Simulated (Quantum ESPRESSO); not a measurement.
# CsEuCl3 with and without spin polarisation, part 2 of 2

Does CsEuCl3 keep a moment from a parallel start?

Quantum ESPRESSO 7.5; PBE with U = 7.5 eV on Eu f (atomic projectors); plane waves with SSSP 1.3 efficiency PBE potentials, no spin-orbit coupling.

So far, absolute magnetization (μB): step 2 (run 1, typed as ferro +) 7.09.

**3. Start 2: no spin polarisation**

The input, pw.in:

```
&CONTROL
  calculation = 'scf'
  prefix = 'pwscf'
  outdir = './tmp'
  pseudo_dir = './pseudo'
  disk_io = 'nowf'
/
&SYSTEM
  ibrav = 0
  celldm(1) = 8
  nat = 5
  ntyp = 3
  ecutwfc = 50
  ecutrho = 400
  nbnd = 33
  occupations = 'smearing'
  smearing = 'fd'
  degauss = 0.00367493
/
&ELECTRONS
  conv_thr = 1d-08
  electron_maxstep = 150
  mixing_beta = 0.3
  startingwfc = 'random'
/
ATOMIC_SPECIES
Cs    132.9055 Cs_pbe_v1.uspp.F.UPF
Eu    151.9640 Eu.paw.z_17.atompaw.wentzcovitch.v1.2.upf
Cl     35.4500 cl_pbe_v1.4.uspp.F.UPF
CELL_PARAMETERS alat
   1.3306364816541    0.0000000000000    0.0000000000000
   0.0000000000000    1.3306364816541    0.0000000000000
   0.0000000000000    0.0000000000000    1.3306364816541
ATOMIC_POSITIONS crystal
Cs      0.0000000000    0.0000000000    0.0000000000
Eu      0.5000000000    0.5000000000    0.5000000000
Cl      0.5000000000    0.5000000000    0.0000000000
Cl      0.5000000000    0.0000000000    0.5000000000
Cl      0.0000000000    0.5000000000    0.5000000000
K_POINTS automatic
4 4 4 0 0 0
HUBBARD {atomic}
U Eu-4f 7.5000
```

Run with:

```console
$ OMP_NUM_THREADS=1 mpirun -n 4 pw.x -nk 4 -in pw.in > pw.out
```

The program printed:

```text
[banner, memory and clock lines left out]
Program PWSCF v.7.5 starts

     file Eu.paw.z_17.atompaw.wentzcovitch.v1.2.upf: wavefunction(s)  6S 0P 5D 0D 4F 0F renormalized
     Message from routine setup:
     using ibrav=0 with symmetry is DISCOURAGED, use correct ibrav instead

     bravais-lattice index     =            0
     lattice parameter (alat)  =       8.0000  a.u.
     unit-cell volume          =    1206.2803 (a.u.)^3
     number of atoms/cell      =            5
     number of atomic types    =            3
     number of electrons       =        47.00
     number of Kohn-Sham states=           33
     kinetic-energy cutoff     =      50.0000  Ry
     charge density cutoff     =     400.0000  Ry
     scf convergence threshold =      1.0E-08
     mixing beta               =       0.3000
     number of iterations used =            8  plain     mixing
     Exchange-correlation=  SLA  PW   PBX  PBC
                           (   1   4   3   4   0   0   0)
     Hubbard projectors: atomic
     Hubbard parameters of DFT+U (Dudarev formulation) in eV:
     U(Eu-4f) =  7.5000

     Internal variables: lda_plus_u =T, lda_plus_u_kind = 0

     Internal variables: orbital_resolved =F, hub_pot_fix =F, apply_U = F

     celldm(1)=   8.000000  celldm(2)=   0.000000  celldm(3)=   0.000000
     celldm(4)=   0.000000  celldm(5)=   0.000000  celldm(6)=   0.000000

     crystal axes: (cart. coord. in units of alat)
               a(1) = (   1.330636   0.000000   0.000000 )
               a(2) = (   0.000000   1.330636   0.000000 )
               a(3) = (   0.000000   0.000000   1.330636 )

     reciprocal axes: (cart. coord. in units 2 pi/alat)
               b(1) = (  0.751520  0.000000  0.000000 )
               b(2) = (  0.000000  0.751520  0.000000 )
               b(3) = (  0.000000  0.000000  0.751520 )

     PseudoPot. # 1 for Cs read from file:
     Cs_pbe_v1.uspp.F.UPF
     Pseudo is Ultrasoft + core correction, Zval =  9.0

     PseudoPot. # 2 for Eu read from file:
     Eu.paw.z_17.atompaw.wentzcovitch.v1.2.upf
     Pseudo is Projector augmented-wave + core cor, Zval = 17.0

     PseudoPot. # 3 for Cl read from file:
     cl_pbe_v1.4.uspp.F.UPF
     Pseudo is Ultrasoft + core correction, Zval =  7.0

     atomic species   valence    mass     pseudopotential
     Cs                9.00   132.90550     Cs( 1.00)
     Eu               17.00   151.96400     Eu( 1.00)
     Cl                7.00    35.45000     Cl( 1.00)

     48 Sym. Ops., with inversion, found

   Cartesian axes

     site n.     atom                  positions (alat units)
         1        Cs     tau(   1) = (   0.0000000   0.0000000   0.0000000  )
         2        Eu     tau(   2) = (   0.6653182   0.6653182   0.6653182  )
         3        Cl     tau(   3) = (   0.6653182   0.6653182   0.0000000  )
         4        Cl     tau(   4) = (   0.6653182   0.0000000   0.6653182  )
         5        Cl     tau(   5) = (   0.0000000   0.6653182   0.6653182  )

     number of k points=    10  Fermi-Dirac smearing, width (Ry)=  0.0037
                       cart. coord. in units 2pi/alat
        k(    1) = (   0.0000000   0.0000000   0.0000000), wk =   0.0312500
        k(    2) = (   0.0000000   0.0000000   0.1878800), wk =   0.1875000
        k(    3) = (   0.0000000   0.0000000  -0.3757600), wk =   0.0937500
        k(    4) = (   0.0000000   0.1878800   0.1878800), wk =   0.3750000
        k(    5) = (   0.0000000   0.1878800  -0.3757600), wk =   0.3750000
        [... 5 further k-points ...]

     Dense  grid:   162891 G-vectors     FFT dimensions: (  72,  72,  72)

     Smooth grid:    57747 G-vectors     FFT dimensions: (  48,  48,  48)

     Initial potential from superposition of free atoms

     starting charge      46.9559, renormalised to      47.0000

     negative rho (up, down):  4.546E-02 0.000E+00

     STARTING HUBBARD OCCUPATIONS:

     =================== HUBBARD OCCUPATIONS ===================
     ------------------------ ATOM    2 ------------------------
     Tr[ns(  2)] =   6.00000
     [... lines left out ...]
     Number of occupied Hubbard levels =    6.0000

     Atomic wfc used for Hubbard projectors are NOT orthogonalized

     Starting wfcs are random
     Checking if some PAW data can be deallocated...

     Self-consistent Calculation

     iteration #  1     ecut=    50.00 Ry     beta= 0.30
     Davidson diagonalization with overlap
     ethr =  1.00E-02,  avg # of iterations =  8.6

     =================== HUBBARD OCCUPATIONS ===================
     ------------------------ ATOM    2 ------------------------
     Tr[ns(  2)] =   7.17749
     [... lines left out ...]
     Number of occupied Hubbard levels =    7.1775

     Threshold (ethr) on eigenvalues was too large:
     Diagonalizing with lowered threshold

     Davidson diagonalization with overlap
     ethr =  9.74E-04,  avg # of iterations =  5.1

     negative rho (up, down):  4.566E-02 0.000E+00

     total energy              =    -804.67467469 Ry
     estimated scf accuracy    <       0.46393599 Ry

     iteration #  2     ecut=    50.00 Ry     beta= 0.30
     Davidson diagonalization with overlap
     ethr =  9.87E-04,  avg # of iterations =  3.4

     negative rho (up, down):  4.570E-02 0.000E+00

     total energy              =    -805.07996842 Ry
     estimated scf accuracy    <       0.57597009 Ry

     [... further iterations left out ...]

     iteration # 42     ecut=    50.00 Ry     beta= 0.30
     Davidson diagonalization with overlap
     ethr =  8.11E-11,  avg # of iterations =  1.1

     negative rho (up, down):  4.435E-02 0.000E+00

     total energy              =    -805.38803736 Ry
     estimated scf accuracy    <       0.00000003 Ry

     iteration # 43     ecut=    50.00 Ry     beta= 0.30
     Davidson diagonalization with overlap
     ethr =  6.94E-11,  avg # of iterations =  1.1

     negative rho (up, down):  4.435E-02 0.000E+00

     End of self-consistent calculation

     =================== HUBBARD OCCUPATIONS ===================
     ------------------------ ATOM    2 ------------------------
     Tr[ns(  2)] =   6.96434
     [... lines left out ...]
     Number of occupied Hubbard levels =    6.9643
     [... lines left out ...]
     the Fermi energy is     5.8853 ev

!    total energy              =    -805.38803738 Ry
     estimated scf accuracy    <          2.6E-09 Ry
     smearing contrib. (-TS)   =      -0.01011700 Ry
     internal energy E=F+TS    =    -805.37792038 Ry

     The total energy is F=E-TS. E is the sum of the following terms:
     one-electron contribution =    -174.84145547 Ry
     hartree contribution      =     109.73960926 Ry
     xc contribution           =     -79.12976922 Ry
     ewald contribution        =    -204.05886286 Ry
     Hubbard energy            =       0.25808868 Ry
     one-center paw contrib.   =    -457.34553077 Ry

     convergence has been achieved in  43 iterations
```

Wall time 1.8 min (4 MPI ranks of Arm Neoverse V2, shared host); peak memory 2 GiB.

Numbers from this step:

| Item | Value |
| --- | --- |
| smearing term TS | 0.1376 eV |
| final state | non-magnetic (no spin polarisation) |

**4. The states side by side**

An order is kept where moments of 0.15 μB or more survive with the typed signs; meshes match where a doubled cell samples the same k points as the first cell.

Orders:

```tsv
start	final state	typed order kept	energy over the lowest (meV a seeded atom)	largest site moment (μB)	net moment (μB a cell of the first run)	mesh matched	CPU time (s)
ferro +	ferromagnetic	yes	0	6.84	7	yes	268.3
no spin polarisation	non-magnetic	-	12099	0	0	yes	423.9
```

**5. The lowest state again, with its states saved**

pw.in: that of step 3 with these lines changed.

```diff
@@ -5,3 +5,3 @@
   pseudo_dir = './pseudo'
-  disk_io = 'nowf'
+  disk_io = 'low'
 /
@@ -14,3 +14,3 @@
   ecutrho = 400
-  nbnd = 33
+  nbnd = 40
   occupations = 'smearing'
@@ -18,2 +18,6 @@
   degauss = 0.00367493
+  nspin = 2
+  starting_magnetization(1) = 0
+  starting_magnetization(2) = 0.4118
+  starting_magnetization(3) = 0
 /
```

The program printed:

```text
     [... lines left out ...]
Program PWSCF v.7.5 starts
     [... lines left out ...]
     number of atoms/cell      =            5
     [... lines left out ...]
     number of electrons       =        47.00
     number of Kohn-Sham states=           40
     kinetic-energy cutoff     =      50.0000  Ry
     charge density cutoff     =     400.0000  Ry
     scf convergence threshold =      1.0E-08
     [... lines left out ...]
     48 Sym. Ops., with inversion, found
     [... lines left out ...]
     number of k points=    10  Fermi-Dirac smearing, width (Ry)=  0.0037
     [... lines left out ...]
     iteration # 11     ecut=    50.00 Ry     beta= 0.30
     [... lines left out ...]
     Magnetic moment per site  (integrated on atomic sphere of radius R)
     atom   1 (R=0.388)  charge=  7.7107  magn=  0.0009
     atom   2 (R=0.274)  charge= 14.4155  magn=  6.8401
     atom   3 (R=0.274)  charge=  6.2127  magn= -0.0128
     atom   4 (R=0.274)  charge=  6.2127  magn= -0.0128
     atom   5 (R=0.274)  charge=  6.2127  magn= -0.0128
     [... lines left out ...]
     Tr[ns(  2)] (up, down, total) =   6.95988  0.01696  6.97684
     [... lines left out ...]
     the Fermi energy is     5.8119 ev
!    total energy              =    -806.27728583 Ry
     estimated scf accuracy    <          5.8E-09 Ry
     smearing contrib. (-TS)   =      -0.00000000 Ry
     [... lines left out ...]
     total magnetization       =     7.00 Bohr mag/cell
     absolute magnetization    =     7.09 Bohr mag/cell
     convergence has been achieved in  11 iterations
```

Wall time 64 s (4 MPI ranks); peak memory 2.2 GiB; 4.3 min of CPU time.

Numbers from this step:

* smearing term TS: 5.18e-14 eV
* magnetization: 7 μB
* absolute magnetization: 7.092 μB
* final state: ferromagnetic
* largest moment: 6.840 μB

**6. Another way to count moments**

projwfc.x projects the saved states on orthogonalised atomic orbitals of the pseudopotential files.

The program printed:

```text
[banner, memory and clock lines left out]
Program PROJWFC v.7.5 starts

     [... lines left out ...]
     file Eu.paw.z_17.atompaw.wentzcovitch.v1.2.upf: wavefunction(s)  6S 0P 5D 0D 4F 0F renormalized

     IMPORTANT: XC functional enforced from input :
     Exchange-correlation= PBE
                           (   1   4   3   4   0   0   0)
     Any further DFT definition will be discarded
     Please, verify this is what you really want

     G-vector sticks info

     negative rho (up, down):  2.210E-02 2.227E-02

     Gaussian broadening (read from input): ngauss,degauss=   0    0.010000

     Calling projwave ....

  Problem Sizes
  natomwfc =           57
  nbnd     =           40
  nkstot   =           20
  npwx     =         7248
  nkb      =          104

     Atomic states used for projection
     (read from pseudopotential files):

     state #   1: atom   1 (Cs ), wfc  1 (l=0 m= 1)
     state #   2: atom   1 (Cs ), wfc  2 (l=1 m= 1)
     state #   3: atom   1 (Cs ), wfc  2 (l=1 m= 2)
     state #   4: atom   1 (Cs ), wfc  2 (l=1 m= 3)
     state #   5: atom   1 (Cs ), wfc  3 (l=2 m= 1)
     state #   6: atom   1 (Cs ), wfc  3 (l=2 m= 2)
     state #   7: atom   1 (Cs ), wfc  3 (l=2 m= 3)
     state #   8: atom   1 (Cs ), wfc  3 (l=2 m= 4)
     state #   9: atom   1 (Cs ), wfc  3 (l=2 m= 5)
     state #  10: atom   1 (Cs ), wfc  4 (l=0 m= 1)
     state #  11: atom   1 (Cs ), wfc  5 (l=1 m= 1)
     state #  12: atom   1 (Cs ), wfc  5 (l=1 m= 2)
     state #  13: atom   1 (Cs ), wfc  5 (l=1 m= 3)
     state #  14: atom   2 (Eu ), wfc  1 (l=0 m= 1)
     state #  15: atom   2 (Eu ), wfc  2 (l=0 m= 1)
     state #  16: atom   2 (Eu ), wfc  3 (l=1 m= 1)
     state #  17: atom   2 (Eu ), wfc  3 (l=1 m= 2)
     state #  18: atom   2 (Eu ), wfc  3 (l=1 m= 3)
     state #  19: atom   2 (Eu ), wfc  4 (l=1 m= 1)
     state #  20: atom   2 (Eu ), wfc  4 (l=1 m= 2)
     state #  21: atom   2 (Eu ), wfc  4 (l=1 m= 3)
     state #  22: atom   2 (Eu ), wfc  5 (l=2 m= 1)
     state #  23: atom   2 (Eu ), wfc  5 (l=2 m= 2)
     state #  24: atom   2 (Eu ), wfc  5 (l=2 m= 3)
     state #  25: atom   2 (Eu ), wfc  5 (l=2 m= 4)
     state #  26: atom   2 (Eu ), wfc  5 (l=2 m= 5)
     state #  27: atom   2 (Eu ), wfc  6 (l=2 m= 1)
[...]
state #  34: atom   2 (Eu ), wfc  7 (l=3 m= 3)
     state #  35: atom   2 (Eu ), wfc  7 (l=3 m= 4)
     state #  36: atom   2 (Eu ), wfc  7 (l=3 m= 5)
     state #  37: atom   2 (Eu ), wfc  7 (l=3 m= 6)
     state #  38: atom   2 (Eu ), wfc  7 (l=3 m= 7)
     state #  39: atom   2 (Eu ), wfc  8 (l=3 m= 1)
     state #  40: atom   2 (Eu ), wfc  8 (l=3 m= 2)
     state #  41: atom   2 (Eu ), wfc  8 (l=3 m= 3)
     state #  42: atom   2 (Eu ), wfc  8 (l=3 m= 4)
     state #  43: atom   2 (Eu ), wfc  8 (l=3 m= 5)
     state #  44: atom   2 (Eu ), wfc  8 (l=3 m= 6)
     state #  45: atom   2 (Eu ), wfc  8 (l=3 m= 7)
     state #  46: atom   3 (Cl ), wfc  1 (l=0 m= 1)
     state #  47: atom   3 (Cl ), wfc  2 (l=1 m= 1)
     state #  48: atom   3 (Cl ), wfc  2 (l=1 m= 2)
     state #  49: atom   3 (Cl ), wfc  2 (l=1 m= 3)
     state #  50: atom   4 (Cl ), wfc  1 (l=0 m= 1)
     state #  51: atom   4 (Cl ), wfc  2 (l=1 m= 1)
     state #  52: atom   4 (Cl ), wfc  2 (l=1 m= 2)
     state #  53: atom   4 (Cl ), wfc  2 (l=1 m= 3)
     state #  54: atom   5 (Cl ), wfc  1 (l=0 m= 1)
     state #  55: atom   5 (Cl ), wfc  2 (l=1 m= 1)
     state #  56: atom   5 (Cl ), wfc  2 (l=1 m= 2)
     state #  57: atom   5 (Cl ), wfc  2 (l=1 m= 3)

 [... projections of the bands left out ...]

Lowdin Charges:

     Atom #   1: total charge =   9.3275, s =  2.1278, p =  6.4367, d =  0.7630, f =  0.0000
                 spin up      =   4.6875, s =  1.0652,
                 spin up      =   4.6875, p =  3.2293, pz=  1.0764, px=  1.0764, py=  1.0764,
                 spin up      =   4.6875, d =  0.3930, dz2=  0.0592, dxz=  0.0916, dyz=  0.0916, dx2-y2=  0.0592, dxy=  0.0916,
[...]
spin down    =   4.6400, s =  1.0626,
                 spin down    =   4.6400, p =  3.2074, pz=  1.0691, px=  1.0691, py=  1.0691,
                 spin down    =   4.6400, d =  0.3700, dz2=  0.0593, dxz=  0.0838, dyz=  0.0838, dx2-y2=  0.0593, dxy=  0.0838,
                 spin down    =   4.6400, f =  0.0000, fz3=  0.0000, fxz2=  0.0000, fyz2=  0.0000, fzx2-zy2=  0.0000, fxyz=  0.0000, fx3-3xy2=  0.0000, f3yx2-y3=  0.0000,
                 polarization =   0.0476, s =  0.0026, p =  0.0220, d =  0.0230, f =  0.0000
     Atom #   2: total charge =  16.3767, s =  2.2051, p =  5.9786, d =  1.1311, f =  7.0619
                 spin up      =  11.6755, s =  1.1088,
                 spin up      =  11.6755, p =  2.9950, pz=  0.9983, px=  0.9983, py=  0.9983,
                 spin up      =  11.6755, d =  0.6074, dz2=  0.1855, dxz=  0.0788, dyz=  0.0788, dx2-y2=  0.1855, dxy=  0.0788,
                 spin up      =  11.6755, f =  6.9644, fz3=  0.9955, fxz2=  0.9973, fyz2=  0.9973, fzx2-zy2=  0.9983, fxyz=  0.9829, fx3-3xy2=  0.9966, f3yx2-y3=  0.9966,
                 spin down    =   4.7012, s =  1.0964,
                 spin down    =   4.7012, p =  2.9836, pz=  0.9945, px=  0.9945, py=  0.9945,
                 spin down    =   4.7012, d =  0.5237, dz2=  0.1569, dxz=  0.0700, dyz=  0.0700, dx2-y2=  0.1569, dxy=  0.0700,
                 spin down    =   4.7012, f =  0.0975, fz3=  0.0246, fxz2=  0.0125, fyz2=  0.0125, fzx2-zy2=  0.0052, fxyz=  0.0082, fx3-3xy2=  0.0173, f3yx2-y3=  0.0173,
                 polarization =   6.9743, s =  0.0124, p =  0.0114, d =  0.0836, f =  6.8669
     Atom #   3: total charge =   7.0757, s =  1.7089, p =  5.3668, d =  0.0000, f =  0.0000
                 spin up      =   3.5301, s =  0.8537,
                 spin up      =   3.5301, p =  2.6764, pz=  0.8512, px=  0.9126, py=  0.9126,
                 spin up      =   3.5301, d =  0.0000, dz2=  0.0000, dxz=  0.0000, dyz=  0.0000, dx2-y2=  0.0000, dxy=  0.0000,
                 spin up      =   3.5301, f =  0.0000, fz3=  0.0000, fxz2=  0.0000, fyz2=  0.0000, fzx2-zy2=  0.0000, fxyz=  0.0000, fx3-3xy2=  0.0000, f3yx2-y3=  0.0000,
                 spin down    =   3.5456, s =  0.8552,
                 spin down    =   3.5456, p =  2.6905, pz=  0.8605, px=  0.9150, py=  0.9150,
                 spin down    =   3.5456, d =  0.0000, dz2=  0.0000, dxz=  0.0000, dyz=  0.0000, dx2-y2=  0.0000, dxy=  0.0000,
                 spin down    =   3.5456, f =  0.0000, fz3=  0.0000, fxz2=  0.0000, fyz2=  0.0000, fzx2-zy2=  0.0000, fxyz=  0.0000, fx3-3xy2=  0.0000, f3yx2-y3=  0.0000,
                 polarization =  -0.0156, s = -0.0015, p = -0.0141, d =  0.0000, f =  0.0000
     Atom #   4: total charge =   7.0757, s =  1.7089, p =  5.3668, d =  0.0000, f =  0.0000
                 spin up      =   3.5301, s =  0.8537,
                 spin up      =   3.5301, p =  2.6764, pz=  0.9126, px=  0.9126, py=  0.8512,
                 spin up      =   3.5301, d =  0.0000, dz2=  0.0000, dxz=  0.0000, dyz=  0.0000, dx2-y2=  0.0000, dxy=  0.0000,
                 spin up      =   3.5301, f =  0.0000, fz3=  0.0000, fxz2=  0.0000, fyz2=  0.0000, fzx2-zy2=  0.0000, fxyz=  0.0000, fx3-3xy2=  0.0000, f3yx2-y3=  0.0000,
                 spin down    =   3.5456, s =  0.8552,
                 spin down    =   3.5456, p =  2.6905, pz=  0.9150, px=  0.9150, py=  0.8605,
                 spin down    =   3.5456, d =  0.0000, dz2=  0.0000, dxz=  0.0000, dyz=  0.0000, dx2-y2=  0.0000, dxy=  0.0000,
                 spin down    =   3.5456, f =  0.0000, fz3=  0.0000, fxz2=  0.0000, fyz2=  0.0000, fzx2-zy2=  0.0000, fxyz=  0.0000, fx3-3xy2=  0.0000, f3yx2-y3=  0.0000,
                 polarization =  -0.0156, s = -0.0015, p = -0.0141, d =  0.0000, f =  0.0000
     Atom #   5: total charge =   7.0757, s =  1.7089, p =  5.3668, d =  0.0000, f =  0.0000
                 spin up      =   3.5301, s =  0.8537,
                 spin up      =   3.5301, p =  2.6764, pz=  0.9126, px=  0.8512, py=  0.9126,
                 spin up      =   3.5301, d =  0.0000, dz2=  0.0000, dxz=  0.0000, dyz=  0.0000, dx2-y2=  0.0000, dxy=  0.0000,
                 spin up      =   3.5301, f =  0.0000, fz3=  0.0000, fxz2=  0.0000, fyz2=  0.0000, fzx2-zy2=  0.0000, fxyz=  0.0000, fx3-3xy2=  0.0000, f3yx2-y3=  0.0000,
                 spin down    =   3.5456, s =  0.8552,
                 spin down    =   3.5456, p =  2.6905, pz=  0.9150, px=  0.8605, py=  0.9150,
                 spin down    =   3.5456, d =  0.0000, dz2=  0.0000, dxz=  0.0000, dyz=  0.0000, dx2-y2=  0.0000, dxy=  0.0000,
                 spin down    =   3.5456, f =  0.0000, fz3=  0.0000, fxz2=  0.0000, fyz2=  0.0000, fzx2-zy2=  0.0000, fxyz=  0.0000, fx3-3xy2=  0.0000, f3yx2-y3=  0.0000,
                 polarization =  -0.0156, s = -0.0015, p = -0.0141, d =  0.0000, f =  0.0000
     Spilling Parameter:   0.0015
```

The job ended after 3.6 s (4 MPI ranks; peak memory 0.5 GiB).

```tsv
atom	moment in the sphere (μB)	Löwdin moment (μB)	Löwdin charge (e)
Cs1	0.001	0.048	9.328
Eu2	6.840	6.974	16.377
Cl3	-0.013	-0.016	7.076
Cl4	-0.013	-0.016	7.076
Cl5	-0.013	-0.016	7.076
```

**7. Occupations of the corrected shells in the lowest state**

Occupations of the Hubbard shells:

```tsv
block	type	shell	spin	electrons	occupation numbers
2	Eu	4f	up	6.96	0.993 0.993 0.993 0.995 0.995 0.995 0.995
2	Eu	4f	down	0.017	0.000 0.001 0.001 0.001 0.004 0.004 0.004
```

**8. Results**

* state found: ferromagnetic (from ferro +)
* largest site moment: 6.84 μB
* state without moments (under the same U): 12099 meV a seeded atom higher

**Reading.** Under a U the spinless run pays the Hubbard penalty of a partly filled shell, so its energy overstates what forming the moments gains. The largest moment reads 6.84 μB in the sphere and 6.97 μB by Löwdin projection; a site moment hangs on how space is shared out. No opposed start was run, so this says nothing of the order that the crystal takes. The 4f shell is half filled, so the spin-only picture is fair. In another run degenerate orbitals of a corrected shell are partly filled, so under the U its energy may be too high.

[Logs and program files are shortened in this print: banners, set-up blocks, solver, clock and traceback lines can be left out without a mark of their own.]

[Logs are printed without paths, hosts, clocks, repeated set-up lines and the standing remarks that a program may print on its own settings, such as how far it seeks lower states.]

[Hosts, paths, dates, database ids (printed as entryN), source tags and the programs' standing remarks are cut or masked in the printed files.]

[Where a cell is said to come from a database of computed structures, the database is the Materials Project.]
